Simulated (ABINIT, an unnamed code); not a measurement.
**GeAs (P-1): bands and cutoff in G0W0 with ABINIT**

What does each rung of G0W0 on GeAs (P-1) cost, and what does it buy?

Main program and level: ABINIT 10.8.3; LDA and many-body steps on it, plane waves.

**1. Starting point**

The cell holds 12 atoms: 6 Ge and 6 As. Cell: a = 3.788 Å, b = 8.468 Å, c = 9.823 Å, α = 75.1°, β = 90.0°, γ = 77.1°.

The cell and positions are those that the Materials Project relaxed with its own functionals (PBE, PBE+U or r2SCAN), kept fixed.

**2. Empty states on the mesh, 4×1×1 mesh, 327 bands**

This step: ABINIT 10.8.3; DFT, LDA, plane waves, norm-conserving pseudopotentials.

The sums over transitions need many empty states on a uniform mesh; this step solves for them.

run.abi

```
acell 3*1.0 Angstrom
rprim 
  3.787645495100 0.000000000000 -0.000000000000
  1.887995809900 8.255330225300 -0.000000000000
  0.004395107100 2.585359064700 9.476720367000
ntypat 2
znucl 32 33
natom 12
typat 1 1 1 1 1 1 2 2 2 2 2 2
xred 
  0.260120580000 0.479682530000 0.209101050000
  0.739879420000 0.520317470000 0.790898950000
  0.368224670000 0.261565110000 0.080830180000
  0.631775330000 0.738434890000 0.919169820000
  0.931813580000 0.135015620000 0.409409910000
  0.068186420000 0.864984380000 0.590590090000
  0.662321930000 0.675741020000 0.177518430000
  0.337678070000 0.324258980000 0.822481570000
  0.960767890000 0.074929880000 0.174375210000
  0.039232110000 0.925070120000 0.825624790000
  0.346341840000 0.306570800000 0.453004340000
  0.653658160000 0.693429200000 0.546995660000
pp_dirpath "pseudos"
pseudos "Ge.upf, As.upf"
ecut 56
ngkpt 4 1 1
nshiftk 1
shiftk 0 0 0
kptopt 1
chksymbreak 0
iscf -2
irdden 1
istwfk *1
nband 327
nbdbuf 28
tolwfr 1e-09
nstep 60
prtvol 0
indata_prefix "in"
outdata_prefix "out"
tmpdata_prefix "tmp"
```

Run with:

```console
$ OMP_NUM_THREADS=1 mpirun -n 3 abinit run.abi > log
```

Numbers of over 12 decimals in the logs are rounded to 6 here.

Output:

```text
.Version 10.8.3 of ABINIT. v10.8.2 released Aug 2026.

 Symmetries : space group P-1 (#  2); Bravais aP (primitive triclinic)
[... echo of the input left out ...]
== DATASET  1 ==================================================================
-   mpi_nproc: 3, omp_nthreads: 1 (-1 if OMP is not activated)

--- !DatasetInfo
iteration_state: {dtset: 1, }
dimensions: {natom: 12, nkpt: 3, mband: 327, nsppol: 1, nspinor: 1, nspden: 1, mpw: 40054, }
cutoff_energies: {ecut:  56.0, pawecutdg:  -1.0, }
[...]
1.46195    1.46383    1.46515    1.47317    1.48429    1.49840    1.50172    1.50497
   1.50648    1.51129    1.51776    1.52067    1.52082    1.53317    1.53766    1.54197
   1.54557    1.54727    1.56166    1.56368    1.56551    1.56686    1.57494
 prteigrs : prtvol=0 or 1, do not print more k-points.

== END DATASET(S) ==============================================================
================================================================================

 -outvars: echo values of variables after computation  --------
            nband         327
             nkpt           3
          spgroup           2
 [... the other variables as echoed above ...]

 Calculation completed.
```

Wall time 11 min (3 MPI ranks of Arm Neoverse V2, shared host); peak memory 1.2 GiB.

This step gave:

```yaml
gap: 1.795 eV
k_of_the_valence_top: 0.25, 0, 0
k_of_the_conduction_bottom: 0, 0, 0
least_direct_gap: 1.814 eV
k_points_computed: 3
lowest_point_of_the_top_converged_band_above_the_valence_top: 33.61 eV
```

On this mesh the gap is 1.795 eV.

The density comes from a self-consistent run that is not shown.

**3. Screening, 4×1×1 mesh, 155 bands, screening to 51.7 eV**

The RPA dielectric matrix is built and inverted for each q.

This step: RPA screening on LDA, plane waves, norm-conserving pseudopotentials.

Edit run.abi of step 2 so:

```diff
@@ -30,10 +30,11 @@
 chksymbreak 0
-iscf -2
-irdden 1
 istwfk *1
-nband 327
-nbdbuf 28
-tolwfr 1e-09
-nstep 60
-prtvol 0
+occopt 1
+irdwfk 1
+optdriver 3
+nband 155
+ecuteps 1.9
+inclvkb 2
+awtr 1
+symchi 1
 indata_prefix "in"
```

Run with:

```console
$ OMP_NUM_THREADS=1 mpirun -n 4 abinit run.abi > log
```

Output:

```text
.Version 10.8.3 of ABINIT. v10.8.2 released Aug 2026.

 Symmetries : space group P-1 (#  2); Bravais aP (primitive triclinic)
[... echo of the input left out ...]
== DATASET  1 ==================================================================
-   mpi_nproc: 4, omp_nthreads: 1 (-1 if OMP is not activated)

--- !DatasetInfo
iteration_state: {dtset: 1, }
dimensions: {natom: 12, nkpt: 3, mband: 155, nsppol: 1, nspinor: 1, nspden: 1, mpw: 40054, }
cutoff_energies: {ecut:  56.0, pawecutdg:  -1.0, }
electrons: {nelect:   2.70000000E+02, charge:   0.00000000E+00, occopt:   1.00000000E+00, tsmear:   1.00000000E-02, }

 SCREENING: Calculation of the susceptibility and dielectric matrices

 Based on a program developped by R.W. Godby, V. Olevano, G. Onida, and L. Reining.
 Incorporated in ABINIT by V. Olevano, G.-M. Rignanese, and M. Torrent.
.Using double precision arithmetic ; gwpc =  8

[... cell and pseudopotentials left out ...]
--------------------------------------------------------------------------------

 ==== K-mesh for the wavefunctions ====
 Number of points in the irreducible wedge :     3
[... list of points left out ...]
 Together with  2 symmetry operations and time-reversal symmetry
 yields     4 points in the full Brillouin Zone.

 ==== Q-mesh for the screening function ====
 Number of points in the irreducible wedge :     3
[... list of points left out ...]
 Together with  2 symmetry operations and time-reversal symmetry
 yields     4 points in the full Brillouin Zone.

 setmesh: FFT mesh size selected  =    30x   64x   75
          total number of points  =       144000

 vcoul_init : cutoff-mode = AUXILIARY_FUNCTION
 q-points for optical limit:   1
     1)      0.000010    0.000020    0.000030

- screening: taking advantage of time-reversal symmetry
- Maximum band index for partially occupied states nbvw = 135
- Remaining bands to be divided among processors   nbcw = 20
- Number of bands treated by each node ~5

 Number of electrons calculated from density =  270.0000; Expected =  270.0000
 average of density, n =  0.135022
 r_s =    1.2092
 omega_plasma =   35.4453 [eV]

 calculating chi0 at frequencies [eV] :
  1    0.000000E+00    0.000000E+00
  2    0.000000E+00    3.544527E+01

--------------------------------------------------------------------------------
  q-point number  1        q = ( 0.000000, 0.000000, 0.000000) [r.l.u.]
--------------------------------------------------------------------------------
[... chi0 elements left out ...]
 For q-point:  0.000010 0.000020 0.000030
  dielectric constant =  10.3503
  dielectric constant without local fields =  12.6002

  Average fulfillment of the sum rule on Im[epsilon] for q-point    1 :      7.89  [%]
[... wings left out ...]
  q-point number  2        q = ( 0.250000, 0.000000, 0.000000) [r.l.u.]
--------------------------------------------------------------------------------
[... chi0 elements left out ...]
  Average fulfillment of the sum rule on Im[epsilon] for q-point    2 :      9.22  [%]

 [... 1 further q-points ...]
```

It took 2.2 min on 4 MPI ranks; peak memory 7.1 GiB.

This step gave:

```yaml
eps_infinity_with_local_fields_on_this_mesh_along_the_program_s_q_direction: 10.35
the_same_without_local_fields: 12.60
plasma_frequency: 35.45 eV
plane_waves_in_the_screening_matrix: 253
```

Local fields lower ε∞ by 18 %. On a Γ-centred mesh this coarse the value itself is usually too large, while a short band sum pulls it down.

**4. 155 bands, 51.7 eV**

The self-energy is evaluated for the states that the input lists, and the levels follow from it, in one-shot runs by the linearised quasiparticle equation.

This step: G0W0 on LDA, plane waves, norm-conserving pseudopotentials.

Edit run.abi of step 3 so:

```diff
@@ -33,8 +33,17 @@
 irdwfk 1
-optdriver 3
+optdriver 4
 nband 155
+gwcalctyp 0
+ecutsigx 56
+symsigma 1
+nkptgw 2
+kptgw 
+  0.2500000000 0.0000000000 0.0000000000
+  0.0000000000 0.0000000000 0.0000000000
+bdgw 
+  134 137
+  134 137
 ecuteps 1.9
-inclvkb 2
-awtr 1
-symchi 1
+irdscr 1
+ppmodel 1
 indata_prefix "in"
```

Output:

```text
.Version 10.8.3 of ABINIT. v10.8.2 released Aug 2026.

 Symmetries : space group P-1 (#  2); Bravais aP (primitive triclinic)
[... echo of the input left out ...]
== DATASET  1 ==================================================================
-   mpi_nproc: 4, omp_nthreads: 1 (-1 if OMP is not activated)

--- !DatasetInfo
iteration_state: {dtset: 1, }
dimensions: {natom: 12, nkpt: 3, mband: 155, nsppol: 1, nspinor: 1, nspden: 1, mpw: 40054, }
cutoff_energies: {ecut:  56.0, pawecutdg:  -1.0, }
electrons: {nelect:   2.70000000E+02, charge:   0.00000000E+00, occopt:   1.00000000E+00, tsmear:   1.00000000E-02, }

 SIGMA: Calculation of the GW corrections

 Based on a program developped by R.W. Godby, V. Olevano, G. Onida, and L. Reining.
 Incorporated in ABINIT by V. Olevano, G.-M. Rignanese, and M. Torrent.
.Using double precision arithmetic ; gwpc =  8

[... cell and pseudopotentials left out ...]
--------------------------------------------------------------------------------

 ==== K-mesh for the wavefunctions ====
 Number of points in the irreducible wedge :     3
[... list of points left out ...]
 Together with  2 symmetry operations and time-reversal symmetry
 yields     4 points in the full Brillouin Zone.

 ==== Q-mesh for screening function ====
 Number of points in the irreducible wedge :     3
[... list of points left out ...]
 Together with  2 symmetry operations and time-reversal symmetry
 yields     4 points in the full Brillouin Zone.

 vcoul_init : cutoff-mode = AUXILIARY_FUNCTION
 q-points for optical limit:   1
     1)      0.000010    0.000020    0.000030
 setmesh: FFT mesh size selected  =    50x  108x  125
          total number of points  =       675000

 Number of electrons calculated from density =  270.0000; Expected =  270.0000
 average of density, n =  0.135022
 r_s =    1.2092
 omega_plasma =   35.4453 [eV]

 === KS Band Gaps ===
  >>>> For spin  1
   Minimum direct gap =   1.8136 [eV], located at k-point      :   0.0000  0.0000  0.0000
   Fundamental gap    =   1.7954 [eV], Top of valence bands at :   0.2500  0.0000  0.0000
                                       Bottom of conduction at :   0.0000  0.0000  0.0000
 SIGMA fundamental parameters:
 PLASMON POLE MODEL  1
 number of plane-waves for SigmaX                39945
 number of plane-waves for SigmaC and W            253
 number of plane-waves for wavefunctions         39945
 number of bands                                   155
 number of independent spin polarizations            1
 number of spinorial components                      1
 number of k-points in IBZ                           3
 number of q-points in IBZ                           3
 number of symmetry operations                       2
 number of k-points in BZ                            4
 number of q-points in BZ                            4
 number of frequencies for dSigma/dE                 9
 frequency step for dSigma/dE [eV]                0.25
 number of omega for Sigma on real axis              0
 max omega for Sigma on real axis  [eV]           0.00
 zcut for avoiding poles [eV]                     0.10

 EPSILON^-1 parameters (SCR file):
 dimension of the eps^-1 matrix on file            253
 dimension of the eps^-1 matrix used               253
 number of plane-waves for wavefunctions         39945
 number of bands                                   155
 number of q-points in IBZ                           3
 number of frequencies                               2
 number of real frequencies                          1
 number of imag frequencies                          1

 matrix elements of self-energy operator (all in [eV])

 Perturbative Calculation

--- !SelfEnergy_ee
iteration_state: {dtset: 1, }
kpoint     : [   0.250,    0.000,    0.000, ]
spin       : 1
KS_gap     :    2.409
QP_gap     :    3.384
Delta_QP_KS:    0.975
data: !SigmaeeData |
     Band     E0 <VxcDFT>   SigX SigC(E0)      Z dSigC/dE  Sig(E)    E-E0       E
      134   3.596 -13.207 -14.821   2.903   0.783  -0.278 -12.198   1.009   4.605
      135   4.057 -13.389 -14.746   2.731   0.790  -0.266 -12.304   1.085   5.142
      136   6.466 -12.776  -8.343  -1.879   0.807  -0.240 -10.716   2.060   8.526
      137   6.690 -12.425  -8.109  -1.864   0.806  -0.241 -10.449   1.977   8.666

--- !SelfEnergy_ee
iteration_state: {dtset: 1, }
kpoint     : [   0.000,    0.000,    0.000, ]
spin       : 1
KS_gap     :    1.814
QP_gap     :    2.586
Delta_QP_KS:    0.772
data: !SigmaeeData |
     Band     E0 <VxcDFT>   SigX SigC(E0)      Z dSigC/dE  Sig(E)    E-E0       E
      134   3.892 -13.971 -15.315   2.774   0.794  -0.260 -12.835   1.136   5.028
      135   4.039 -13.995 -15.312   2.745   0.795  -0.257 -12.859   1.135   5.174
      136   5.852 -12.120  -7.993  -1.773   0.810  -0.234 -10.213   1.907   7.760
      137   6.260 -12.373  -8.008  -1.903   0.812  -0.232 -10.374   1.999   8.259

== END DATASET(S) ==============================================================
================================================================================

 -outvars: echo values of variables after computation  --------
           etotal      0.0000000000E+00
            nband         155
             nkpt           3
          spgroup           2
 [... the other variables as echoed above ...]

 Calculation completed.
```

The job ended after 20 s (4 MPI ranks; peak memory 5.6 GiB).

Numbers from this step:

```
G0W0 gap on the points computed              : 2.586 eV
starting gap on the mesh                     : 1.795 eV
k of the valence top                         : 0, 0, 0
k of the conduction bottom                   : 0, 0, 0
Z at the valence top                         : 0.795
Z at the conduction bottom                   : 0.81
least direct G0W0 gap on the computed points : 2.586 eV
```

The gap on the mesh goes from 1.80 eV to 2.59 eV, a correction of +0.79 eV.

**5. Screening, 4×1×1 mesh, 201 bands, screening to 98 eV**

This step: RPA screening on LDA, plane waves, norm-conserving pseudopotentials.

Edit run.abi of step 4 so:

```diff
@@ -33,17 +33,8 @@
 irdwfk 1
-optdriver 4
-nband 155
-gwcalctyp 0
-ecutsigx 56
-symsigma 1
-nkptgw 2
-kptgw 
-  0.2500000000 0.0000000000 0.0000000000
-  0.0000000000 0.0000000000 0.0000000000
-bdgw 
-  134 137
-  134 137
-ecuteps 1.9
-irdscr 1
-ppmodel 1
+optdriver 3
+nband 201
+ecuteps 3.6
+inclvkb 2
+awtr 1
+symchi 1
 indata_prefix "in"
```

Output:

```text
.Version 10.8.3 of ABINIT. v10.8.2 released Aug 2026.

 Symmetries : space group P-1 (#  2); Bravais aP (primitive triclinic)
[... echo of the input left out ...]
== DATASET  1 ==================================================================
-   mpi_nproc: 4, omp_nthreads: 1 (-1 if OMP is not activated)

--- !DatasetInfo
iteration_state: {dtset: 1, }
dimensions: {natom: 12, nkpt: 3, mband: 201, nsppol: 1, nspinor: 1, nspden: 1, mpw: 40054, }
cutoff_energies: {ecut:  56.0, pawecutdg:  -1.0, }
electrons: {nelect:   2.70000000E+02, charge:   0.00000000E+00, occopt:   1.00000000E+00, tsmear:   1.00000000E-02, }

 SCREENING: Calculation of the susceptibility and dielectric matrices

 Based on a program developped by R.W. Godby, V. Olevano, G. Onida, and L. Reining.
 Incorporated in ABINIT by V. Olevano, G.-M. Rignanese, and M. Torrent.
.Using double precision arithmetic ; gwpc =  8

[... cell and pseudopotentials left out ...]
--------------------------------------------------------------------------------

 ==== K-mesh for the wavefunctions ====
 Number of points in the irreducible wedge :     3
[... list of points left out ...]
 Together with  2 symmetry operations and time-reversal symmetry
 yields     4 points in the full Brillouin Zone.

 ==== Q-mesh for the screening function ====
 Number of points in the irreducible wedge :     3
[... list of points left out ...]
 Together with  2 symmetry operations and time-reversal symmetry
 yields     4 points in the full Brillouin Zone.

 setmesh: FFT mesh size selected  =    32x   72x   80
          total number of points  =       184320

 vcoul_init : cutoff-mode = AUXILIARY_FUNCTION
 q-points for optical limit:   1
     1)      0.000010    0.000020    0.000030

- screening: taking advantage of time-reversal symmetry
- Maximum band index for partially occupied states nbvw = 135
- Remaining bands to be divided among processors   nbcw = 66
- Number of bands treated by each node ~16

 Number of electrons calculated from density =  270.0000; Expected =  270.0000
 average of density, n =  0.135022
 r_s =    1.2092
 omega_plasma =   35.4453 [eV]

 calculating chi0 at frequencies [eV] :
  1    0.000000E+00    0.000000E+00
  2    0.000000E+00    3.544527E+01

--------------------------------------------------------------------------------
  q-point number  1        q = ( 0.000000, 0.000000, 0.000000) [r.l.u.]
--------------------------------------------------------------------------------
[... chi0 elements left out ...]
 For q-point:  0.000010 0.000020 0.000030
  dielectric constant =  10.3846
  dielectric constant without local fields =  12.9211

  Average fulfillment of the sum rule on Im[epsilon] for q-point    1 :     15.18  [%]
[... wings left out ...]
  q-point number  2        q = ( 0.250000, 0.000000, 0.000000) [r.l.u.]
--------------------------------------------------------------------------------
[... chi0 elements left out ...]
  Average fulfillment of the sum rule on Im[epsilon] for q-point    2 :     16.11  [%]

 [... 1 further q-points ...]
```

Wall time 7.5 min (4 MPI ranks); peak memory 8.6 GiB; 30 min of CPU time.

Numbers from this step:

```
ε∞ with local fields, on this mesh, along the program's q direction : 10.38
the same without local fields                                       : 12.92
plasma frequency                                                    : 35.45 eV
plane waves in the screening matrix                                 : 631
```

(Continued in part 2 of 2.)

[Paths, hosts, dates, memory and timing lines, banners, echoed tables and standing remarks are left out of the program output.]

[Logs are printed without paths, hosts, clocks, repeated set-up lines and the standing remarks that a program may print on its own settings, such as how far it seeks lower states.]

[Runs of the session that timed out or met a known fault of the program may be left out.]

[Hosts, paths, dates, database ids (printed as entryN), source tags and the programs' standing remarks are cut or masked in the printed files.]

[G0W0 gaps are taken among the corrected bands and points alone; a level outside them can change the order at an edge.]

[Where the unnamed code stands beside ABINIT at settings called matched, ABINIT's density can come from a denser mesh and the files from another edition; pairs whose starting gaps differed by over 0.03 eV were left out, so agreement reads better than it is.]
